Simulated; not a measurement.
## SiC (P6_3mc): Sb_C, q = +1

Aim: the structure, spin and electronic states of Sb_C in SiC (P6_3mc) with charge +1. The model is a cell of 108 host atoms with 1 C taken out and 1 Sb put in.

Program: an electronic-structure code. Level of theory: plane-wave PAW DFT, r2SCAN; relaxation and single points of a defect supercell at fixed charge in a uniform background. Results are calculated unless marked as measured.

### 1. Starting point

The cell holds 108 atoms: 54 Si, 53 C and 1 Sb. Its edges and angles: a = 9.236 Å, b = 9.236 Å, c = 15.108 Å, α = 90.0°, β = 90.0°, γ = 120.0°. It derives from SiC (space group P6_3mc). Nearest the centre at fractional (0.556, 0.444, 0.542): Sb59 at 0.00 Å, Si89 at 1.89 Å, Si53 at 1.89 Å, Si101 at 1.89 Å, Si51 at 1.89 Å, C23 at 3.08 Å, C47 at 3.08 Å, C11 at 3.08 Å. The cell carries charge +1.

Screening for the image-charge correction: ε∞ = (7.09, 7.09, 7.35), ε0 = (10.43, 10.43, 10.95), computed on the host (DFPT, PBEsol, on the r2SCAN cell), and a cell off the functional's own equilibrium shifts the ionic part.

The cell's shortest repeat is 9.2 Å.

### 2. Relaxation, r2SCAN

Random displacements of about 0.05 Å break the site symmetry at the start, so that the relaxation can reach a distorted minimum if there is one. Forces are taken at one point at (¼, ¼, ¼). The cell holds 1 electron fewer than the neutral one, with a uniform background that keeps it neutral on the whole.

The input, qp1.relax/input.yaml:

```yaml
crystal:
  lattice:
    - [9.23599493, 0.0, 0.0]
    - [-4.61799746, 7.99860624, 0.0]
    - [0.0, 0.0, 15.1078644]
  atoms:
    - { symbol: Si, position: [0.11111111, 0.22222222, 0.8329854] }
    - { symbol: Si, position: [0.22222222, 0.11111111, 0.3329854] }
    - { symbol: Si, position: [0.22222222, 0.11111111, 0.66650102] }
[... 1 atom line left out ...]
    - { symbol: Si, position: [0.0, 0.0, 0.49972248] }
[... 3 atom lines left out ...]
    - { symbol: C, position: [0.11111111, 0.22222222, 0.70799668] }
[... 1 atom line left out ...]
    - { symbol: C, position: [0.22222222, 0.11111111, 0.54152848] }
[... 2 atom lines left out ...]
    - { symbol: Si, position: [0.22222222, 0.44444444, 0.3329854] }
    - { symbol: Si, position: [0.22222222, 0.44444444, 0.66650102] }
[... 1 atom line left out ...]
    - { symbol: Si, position: [0.0, 0.33333333, 0.49972248] }
[... 5 atom lines left out ...]
    - { symbol: C, position: [0.22222222, 0.44444444, 0.54152848] }
[... 5 atom lines left out ...]
    - { symbol: Si, position: [0.0, 0.66666667, 0.49972248] }
[... 2 atom lines left out ...]
    - { symbol: C, position: [0.0, 0.66666667, 0.37436694] }
[... 4 atom lines left out ...]
    - { symbol: Si, position: [0.44444444, 0.22222222, 0.8329854] }
    - { symbol: Si, position: [0.55555556, 0.11111111, 0.3329854] }
    - { symbol: Si, position: [0.55555556, 0.11111111, 0.66650102] }
[... 1 atom line left out ...]
    - { symbol: Si, position: [0.33333333, 0.0, 0.49972248] }
[... 2 atom lines left out ...]
    - { symbol: C, position: [0.33333333, 0.0, 0.37436694] }
    - { symbol: C, position: [0.44444444, 0.22222222, 0.70799668] }
[... 1 atom line left out ...]
    - { symbol: C, position: [0.55555556, 0.11111111, 0.54152848] }
[... 1 atom line left out ...]
    - { symbol: Si, position: [0.44444444, 0.55555556, 0.8329854] }
    - { symbol: Si, position: [0.55555556, 0.44444444, 0.3329854] }
    - { symbol: Si, position: [0.55555556, 0.44444444, 0.66650102] }
[... 1 atom line left out ...]
    - { symbol: Si, position: [0.33333333, 0.33333333, 0.49972248] }
[... 2 atom lines left out ...]
    - { symbol: C, position: [0.33333333, 0.33333333, 0.37436694] }
    - { symbol: C, position: [0.44444444, 0.55555556, 0.70799668] }
[... 1 atom line left out ...]
    - { symbol: Sb, position: [0.55555556, 0.44444444, 0.54152848] }
[... 2 atom lines left out ...]
    - { symbol: Si, position: [0.55555556, 0.77777778, 0.3329854] }
    - { symbol: Si, position: [0.55555556, 0.77777778, 0.66650102] }
[... 1 atom line left out ...]
    - { symbol: Si, position: [0.33333333, 0.66666667, 0.49972248] }
[... 2 atom lines left out ...]
    - { symbol: C, position: [0.33333333, 0.66666667, 0.37436694] }
[... 2 atom lines left out ...]
    - { symbol: C, position: [0.55555556, 0.77777778, 0.54152848] }
[... 5 atom lines left out ...]
    - { symbol: Si, position: [0.66666667, 0.0, 0.49972248] }
[... 3 atom lines left out ...]
    - { symbol: C, position: [0.77777778, 0.22222222, 0.70799668] }
[... 3 atom lines left out ...]
    - { symbol: Si, position: [0.77777778, 0.55555556, 0.8329854] }
    - { symbol: Si, position: [0.88888889, 0.44444444, 0.3329854] }
    - { symbol: Si, position: [0.88888889, 0.44444444, 0.66650102] }
[... 1 atom line left out ...]
    - { symbol: Si, position: [0.66666667, 0.33333333, 0.49972248] }
[... 2 atom lines left out ...]
    - { symbol: C, position: [0.66666667, 0.33333333, 0.37436694] }
    - { symbol: C, position: [0.77777778, 0.55555556, 0.70799668] }
[... 1 atom line left out ...]
    - { symbol: C, position: [0.88888889, 0.44444444, 0.54152848] }
[... 2 atom lines left out ...]
    - { symbol: Si, position: [0.88888889, 0.77777778, 0.3329854] }
    - { symbol: Si, position: [0.88888889, 0.77777778, 0.66650102] }
[... 1 atom line left out ...]
    - { symbol: Si, position: [0.66666667, 0.66666667, 0.49972248] }
[... 2 atom lines left out ...]
    - { symbol: C, position: [0.66666667, 0.66666667, 0.37436694] }
    - { symbol: C, position: [0.77777778, 0.88888889, 0.70799668] }
[... 1 atom line left out ...]
    - { symbol: C, position: [0.88888889, 0.77777778, 0.54152848] }
    - { symbol: C, position: [0.77777778, 0.88888889, 0.04152848] }
  host:
    repeats: [3, 3, 1]
    atoms:
      - { symbol: Si, position: [0.33333333, 0.66666667, 0.8329854] }
      - { symbol: Si, position: [0.66666667, 0.33333333, 0.3329854] }
      # ... 10 more atoms of the perfect host
total_charge: 1
basis:
  ecutwfc: 500
  xc_grid: 2
hamiltonian:
  xc: r2scan
  pseudopotentials: { kind: paw, paw: { folder: soft_1 } }
kpoints:
  mp_grid: { grid: [1, 1, 1], shift: [0.25, 0.25, 0.25] }
scf:
  occupations: { method: fixed }
  max_iter: 80
output:
  forces: true
  charged_corrections:
    epsilon: [7.09, 7.09, 7.35]
    static_epsilon: [10.43, 10.43, 10.95]
    defect_position: [0.555556, 0.444444, 0.541528]
relax:
  f_tol: 0.02
  max_steps: 80
  random_displacement: { amplitude: 0.05, seed: 6823 }
checkpoint:
  write: "../qp1.relax.run"
  compress: false
  write_wavefunctions: true
  write_every: 100000
```

The run is started by

```bash
$ dft run input.yaml --threads 4 --pin off --max-ram 15073MiB --backend cpu --events-out ev --progress --plain --runs-dir out
```

Numbers of over 12 decimals in the logs are rounded to 6 here.

The log of the run:

```text
[... repeated set-up lines and file paths are left out, and long positions are rounded to six places ...]
Engine: dft, aarch64-unknown-linux-gnu
Pseudopotentials: kind: paw
Pseudopotential: Si, paw, valence charge 4, recommended cutoff 500 eV (meta_gga), soft_1/Si.paw
Pseudopotential: C, paw, valence charge 4, recommended cutoff 500 eV (meta_gga), soft_1/C.paw
Pseudopotential: Sb, paw, valence charge 15, recommended cutoff 500 eV (meta_gga), soft_1/Sb.paw
Functional definition: r2SCAN
  parameter k0 = 0.174
  parameter k1 = 0.065
  parameter a1 = 4.9479
  exchange = r2scan_x(k0 = k0, k1 = k1, a1 = a1)
  correlation = r2scan_c
Crystal: 108 atoms, lattice volume = 1116.095 Å³
Basis set: ecut = 500 eV, 28399 PW (Γ), exchange–correlation on 144×144×240 points (8 copies of the dense FFT grid, shifted against one another)
Bands: 329, of which v1, the nominal top of the filled ones, is band 221 counted from 1 (220 counted from 0)
Symmetry: 1 space group operations
k-points: 1
Non-local potential: Si, projectors of the file, l = 0: 2, l = 1: 2, l = 2: 1
Non-local potential: C, projectors of the file, l = 0: 2, l = 1: 2, l = 2: 1
Non-local potential: Sb, projectors of the file, l = 0: 2, l = 1: 2, l = 2: 2, l = 3: 1
PAW form: soft (Blöchl's): semilocal exchange-correlation on the pseudo side does not see the compensation charge
PAW frozen core: Si, regenerated for the run's functional (the file was generated under x = pbe(κ = 0.804, μ = 0.219515), c = pbe(β = 0.066725))
PAW frozen core: C, regenerated for the run's functional (the file was generated under x = pbe(κ = 0.804, μ = 0.219515), c = pbe(β = 0.066725))
PAW frozen core: Sb, regenerated for the run's functional (the file was generated under x = pbe(κ = 0.804, μ = 0.219515), c = pbe(β = 0.066725))
PAW one-centre angular grid: Si, 302 points (default); XC on 160 Gauss nodes
PAW one-centre angular grid: C, 302 points (default); XC on 219 of its mesh's 2255 points in the sphere
PAW one-centre angular grid: Sb, 590 points (default); XC on 160 Gauss nodes
Initial density: superposition of atomic densities (chi_scale 0.1, normalization cell, long waves kept (reshape's long-wave potential 0.27 eV rms))
Initial wavefunctions: pseudopotential atomic-orbital guess
Functional: x = r2scan, c = r2scan; τ floored in thin density (d = 2e-4 eV/Å³)
SCF iter   1: F=—  HF=-54426.992613 eV  |F-HF|=—  |Δ(HF+E_count)|=         —  Δρ=1.32e-1  dr2=2.40e2  dr2_τ=2.73e1  ethr=3.10e-3  ⟨swp⟩=5.0  Hψ=1119  notcnv=0  defer=106
preconditioner: auto → Resta (q_TF=auto, 2.338 Å⁻¹)  ε∞=3.9  [insulator: Δε(μ)=3.545 eV  Ē_g=13.647 eV  n_scr=244 (ndim 8)  ℏωp=23.1 eV  f_vac=0.000  ε∞_Penn≈3.9]
SCF iter   2: F=—  HF=-54367.594332 eV  |F-HF|=—  |Δ(HF+E_count)|=    5.94e1  Δρ=4.91e-2  dr2=2.54e1  dr2_τ=2.75e0  ethr=3.10e-3  ⟨swp⟩=3.0  Hψ=679  notcnv=0  defer=106
SCF iter   3: F=—  HF=-54369.075121 eV  |F-HF|=—  |Δ(HF+E_count)|=    1.48e0  Δρ=1.87e-2  dr2=2.64e0  dr2_τ=8.91e-2  ethr=3.10e-3  ⟨swp⟩=3.0  Hψ=435  notcnv=0  defer=106
SCF iter   4: F=—  HF=-54369.552994 eV  |F-HF|=—  |Δ(HF+E_count)|=   4.78e-1  Δρ=1.83e-3  dr2=2.93e-2  dr2_τ=3.45e-3  ethr=5.98e-4  ⟨swp⟩=3.0  Hψ=449  notcnv=0  defer=106
SCF iter   5: F=—  HF=-54369.557284 eV  |F-HF|=—  |Δ(HF+E_count)|=   4.29e-3  Δρ=5.03e-4  dr2=2.59e-3  dr2_τ=2.26e-4  ethr=6.62e-6  ⟨swp⟩=3.0  Hψ=451  notcnv=0  defer=106
SCF iter   6: F=—  HF=-54369.557536 eV  |F-HF|=—  |Δ(HF+E_count)|=   2.52e-4  Δρ=1.27e-4  dr2=2.09e-4  dr2_τ=2.25e-5  ethr=5.87e-7  ⟨swp⟩=2.0  Hψ=552  notcnv=0  defer=106
SCF iter   7: F=-54369.557539 eV  HF=-54369.557540 eV  |F-HF|=6.36e-7  |Δ(HF+E_count)|=   3.94e-6  Δρ=2.88e-5  dr2=8.74e-6  dr2_τ=6.77e-7  ethr=2.26e-9  ⟨swp⟩=4.0  Hψ=1189  notcnv=0
SCF 1 converged in 7 iterations: F = -54369.557539 eV  dr2 = 8.74e-6
  greatest PAW one-centre occupation: 0.996 electrons in one spin orbital (limit 2), on the Sb atom at site 58 (counted from 0), in its partial waves of l = 2
relax step   1: F+E_penalty+E_count = -54369.55753889 eV  Δ(F+E_penalty+E_count) = +0.000e0 eV  max|allowed force component| = 2.351e1 eV/Å  Δτ_max = 0.0000 Å  (7 SCF iters, dr2 threshold 1.00e-5 eV, accepted)
[... the SCF cycles and remarks between the steps are left out from here to the last step ...]
relax step   2: F+E_penalty+E_count = -54381.66041656 eV  Δ(F+E_penalty+E_count) = -1.210e1 eV  max|allowed force component| = 8.964e0 eV/Å  Δτ_max = 0.1950 Å  (5 SCF iters, dr2 threshold 1.00e-4 eV, accepted)
relax step   3: F+E_penalty+E_count = -54387.03773431 eV  Δ(F+E_penalty+E_count) = -5.377e0 eV  max|allowed force component| = 1.876e0 eV/Å  Δτ_max = 0.1970 Å  (6 SCF iters, dr2 threshold 1.00e-4 eV, accepted)
relax step   4: F+E_penalty+E_count = -54387.36554968 eV  Δ(F+E_penalty+E_count) = -3.278e-1 eV  max|allowed force component| = 2.404e-1 eV/Å  Δτ_max = 0.0690 Å  (5 SCF iters, dr2 threshold 1.00e-4 eV, accepted)
relax step   5: F+E_penalty+E_count = -54387.36312770 eV  Δ(F+E_penalty+E_count) = +2.422e-3 eV  max|allowed force component| = 1.844e-1 eV/Å  Δτ_max = 0.0208 Å  (5 SCF iters, dr2 threshold 3.61e-6 eV, rejected (line search))
relax step   6: F+E_penalty+E_count = -54387.37218476 eV  Δ(F+E_penalty+E_count) = -6.635e-3 eV  max|allowed force component| = 2.475e-2 eV/Å  Δτ_max = 0.0101 Å  (6 SCF iters, accepted)
SCF iter   1: F=—  HF=-54387.372776 eV  |F-HF|=—  |Δ(HF+E_count)|=         —  Δρ=1.66e-4  dr2=2.64e-4  dr2_τ=3.44e-4  ethr=1.51e-6  ⟨swp⟩=5.0  Hψ=622  notcnv=0  defer=106
SCF iter   2: F=—  HF=-54387.372826 eV  |F-HF|=—  |Δ(HF+E_count)|=   4.96e-5  Δρ=9.63e-5  dr2=8.21e-5  dr2_τ=5.63e-7  ethr=5.97e-8  ⟨swp⟩=2.0  Hψ=558  notcnv=0  defer=106
SCF iter   3: F=—  HF=-54387.372374 eV  |F-HF|=—  |Δ(HF+E_count)|=   4.52e-4  Δρ=1.13e-5  dr2=8.72e-7  dr2_τ=1.01e-7  ethr=1.86e-8  ⟨swp⟩=2.0  Hψ=423  notcnv=0  defer=104
SCF iter   4: F=-54387.372374 eV  HF=-54387.372374 eV  |F-HF|=6.68e-8  |Δ(HF+E_count)|=   4.33e-7  Δρ=3.94e-6  dr2=9.76e-8  dr2_τ=3.98e-9  ethr=2.26e-11  ⟨swp⟩=5.0  Hψ=1202  notcnv=0
SCF 7 converged in 4 iterations: F = -54387.372374 eV  dr2 = 9.76e-8
relax step   7: F+E_penalty+E_count = -54387.37237402 eV  Δ(F+E_penalty+E_count) = -1.893e-4 eV  max|allowed force component| = 4.141e-3 eV/Å  Δτ_max = 0.0031 Å  (4 SCF iters, accepted)
NSCF: frozen V_eff on 1 k-points
the band table was solved once a step of the walk had ended and its energy, with any forces and stress, was formed, with the checks that follow a solve (1717 applications of the Hamiltonian). They found nothing against the state; [...]
iter 1 solved again at ethr=2.21e-11 eV; its pass at ethr=3.10e-3 eV (dr2=9.76e-8 eV) is discarded
SCF iter   1: F=—  HF=-54387.372374 eV  |F-HF|=—  |Δ(HF+E_count)|=         —  Δρ=3.94e-6  dr2=9.76e-8  dr2_τ=3.98e-9  ethr=2.21e-11  ⟨swp⟩=1.0  Hψ=915  notcnv=0
SCF iter   2: F=-54387.372374 eV  HF=-54387.372374 eV  |F-HF|=2.93e-8  |Δ(HF+E_count)|=   4.81e-8  Δρ=2.37e-6  dr2=3.54e-8  dr2_τ=9.15e-10  ethr=2.21e-11  ⟨swp⟩=3.0  Hψ=775  notcnv=0
SCF 8 converged in 2 iterations: F = -54387.372374 eV  dr2 = 3.54e-8
NSCF: frozen V_eff on 1 k-points
the band table was solved once a step of the walk had ended and its energy, with any forces and stress, was formed, with the checks that follow a solve (1061 applications of the Hamiltonian). They found nothing against the state; [...]
SCF converged after 2 iterations
Free energy (F): -54387.372374 eV
Harris-Foulkes:  -54387.372374 eV  (|F-HF|=2.93e-8)
Internal energy: -54387.372374 eV  (E = F + TS)
E sigma→0 (E₀):  -54387.372374 eV
Fermi energy:    9.727977 eV
--- Per-component energies (eV) ---
  E_band       = 1287.297779
  E_kinetic    = 7309.392611
  E_local      = -6862.053813  (includes V_loc(G=0)·N_el)
  E_nonlocal   = 2756.336706
  E_hartree    = 2529.693504
  E_xc         = -5525.537641
  E_vxc        = -6398.043651  (∫ρ·V_xc dr)
  E_paw        = -37945.749807  (= ΣΔE_a)
  E_vpaw       = -875.890897  (= ΣTr[D̂ρ^β])
  E_aug_tail   = 0.000833  (compensation charges beyond the density's cutoff)
  E_vtau       = 298.169138  (kinetic-family band-sum trace: ∫τ·v_τ [+ j·A + Jᵃ·Aᵃ] dr)
  E_ewald      = -16644.520422
  E_core_change = -4.934346  (= ΣΔE_core)
  E_smearing   = -0.000000  (= −TS)
  E_closure    = 0.000000  (closes the sum)
  E_deformation_potential = 18.377970  (in the stress; not in F)
  Σ components = -54387.372374   (vs F -54387.372374, Δ=0.00e0)
--- Forces (eV/Å), atoms counted from 1 ---
  atom   1  Si    -0.00013623    -0.00052010     0.00027104
  atom   2  Si     0.00158926     0.00003915    -0.00071857
  [... 8 atoms left out ...]
  atom  11  C      0.00090575    -0.00052168    -0.00007264
  [... 11 atoms left out ...]
  atom  23  C     -0.00367562     0.00094141    -0.00055117
  [... 23 atoms left out ...]
  atom  47  C      0.00124769     0.00105996    -0.00129040
  [... 3 atoms left out ...]
  atom  51  Si     0.00413901     0.00126800    -0.00293027
  [... 1 atom left out ...]
  atom  53  Si     0.00144491     0.00152200    -0.00062958
  [... 5 atoms left out ...]
  atom  59  Sb    -0.00317300     0.00227626    -0.00068390
  [... 11 atoms left out ...]
  atom  71  C     -0.00251809     0.00226393    -0.00097328
  [... 17 atoms left out ...]
  atom  89  Si    -0.00047477     0.00093998     0.00085273
  [... 11 atoms left out ...]
  atom 101  Si     0.00271070    -0.00137146     0.00000627
  [... 5 atoms left out ...]
  atom 107  C     -0.00018073    -0.00109247    -0.00074826
  [... 1 atom left out ...]
  max |Σ_I F_I| component: 3.71e-2 eV/Å
--- Charged-cell corrections in eV (Makov–Payne, q = +1.000 e, ε = [10.430, 10.430, 10.950]) ---
  F (periodic)     = -54387.372374  (uncorrected; the corrections below are reported, never added to it)
  E_corr1          = +0.166523  (monopole, q²α_M/2ε̄L, of the cell on which ε is isotropic)
  F Makov-Payne    = -54387.205851  (F + E_corr1; no measured alignment; for a localised charge, not one spread in a band: unchecked)
  no potential alignment in this run, which stands beside a crystal: run the host's input off dft write-host-input, and read the two finished runs by dft place-levels (neither reads a slab, a wire or a sheet, whose cell leaves a vacuum)
--- Band table (eV) ---
  k-point 0: bands = ["-18.5755", "-18.5748", "-18.5705", "-18.4885", [... 321 left out ...] "18.3864", "18.4026", "18.4528", "18.4713"]
--- Relaxed structure (7 steps of the walk, 6 accepted, 0 SCFs on fresh bases) ---
  F+E_penalty+E_count = -54387.37237402 eV   max|allowed force component| = 4.141e-3 eV/Å
  atoms:
    - { symbol: Si, position: [0.111447, 0.221685, 0.833626] }
    - { symbol: Si, position: [0.219796, 0.108714, 0.329333] }
    [... 8 atoms left out ...]
    - { symbol: C, position: [0.216719, 0.104862, 0.541914] }
    [... 11 atoms left out ...]
    - { symbol: C, position: [0.216340, 0.445161, 0.541914] }
    [... 23 atoms left out ...]
    - { symbol: C, position: [0.553944, 0.104665, 0.541811] }
    [... 3 atoms left out ...]
    - { symbol: Si, position: [0.555662, 0.444291, 0.696483] }
    [... 1 atom left out ...]
    - { symbol: Si, position: [0.287910, 0.310619, 0.489802] }
    [... 5 atoms left out ...]
    - { symbol: Sb, position: [0.554972, 0.444993, 0.544514] }
    [... 11 atoms left out ...]
    - { symbol: C, position: [0.554777, 0.783621, 0.541959] }
    [... 17 atoms left out ...]
    - { symbol: Si, position: [0.688320, 0.311592, 0.489658] }
    [... 11 atoms left out ...]
    - { symbol: Si, position: [0.689330, 0.712058, 0.489832] }
    [... 5 atoms left out ...]
    - { symbol: C, position: [0.895144, 0.783294, 0.541929] }
    [... 1 atom left out ...]
```

Wall time 3.6 min (4 threads of Arm Neoverse V1, shared host); peak memory 3.1 GiB.

The steps of the relaxation:

| step | energy less that of the first step (eV) | largest force component (eV/Å) |
| --- | --- | --- |
| 1 | 0.0000 | 23.5148 |
| 2 | -12.1029 | 8.9640 |
| 3 | -17.4802 | 1.8759 |
| 4 | -17.8080 | 0.2404 |
| 5 | -17.8056 | 0.1844 |
| 6 | -17.8146 | 0.0247 |
| 7 | -17.8148 | 0.0041 |

Relaxation step 5 was tried and not accepted.

The atoms that moved most (Å, from the sites as typed, ahead of the random displacement):

| atom | dx | dy | dz | length |
| --- | --- | --- | --- | --- |
| Si51 | 0.002 | -0.001 | 0.453 | 0.453 |
| Si101 | 0.000 | 0.364 | -0.149 | 0.393 |
| Si53 | -0.315 | -0.181 | -0.150 | 0.393 |
| Si89 | 0.300 | -0.173 | -0.152 | 0.379 |
| C93 | 0.053 | 0.029 | 0.100 | 0.117 |
| C45 | 0.002 | -0.060 | 0.100 | 0.117 |
| C57 | -0.045 | 0.026 | 0.100 | 0.113 |
| C56 | -0.053 | -0.023 | -0.085 | 0.103 |

The largest force component ends at 0.0041 eV/Å, within the tolerance of 0.02 eV/Å. The energy fell by 17.81 eV, counted from the randomly displaced start.

Neighbours of Sb59 at the end:

| atom | distance (Å) |
| --- | --- |
| Si89 | 2.289 |
| Si101 | 2.290 |
| Si53 | 2.290 |
| Si51 | 2.296 |
| C23 | 3.129 |
| C71 | 3.129 |
| C11 | 3.133 |
| C107 | 3.133 |
| C47 | 3.139 |
| C95 | 3.139 |
| C57 | 3.149 |
| C93 | 3.162 |
| C45 | 3.162 |

(Part 1 of 2 ends here.)

[Logs are printed without paths, hosts, clocks, repeated set-up lines and the standing remarks that a program may print on its own settings, such as how far it seeks lower states.]

[Hosts, paths, dates, database ids (printed as entryN), source tags and the programs' standing remarks are cut or masked in the printed files.]

[A defect's name tells the site on which it was built; relaxed atoms can leave that site.]

[For some hosts the program warned that the k-mesh of the response run may be too coarse for force constants and the static dielectric constant; such warnings are not shown here.]
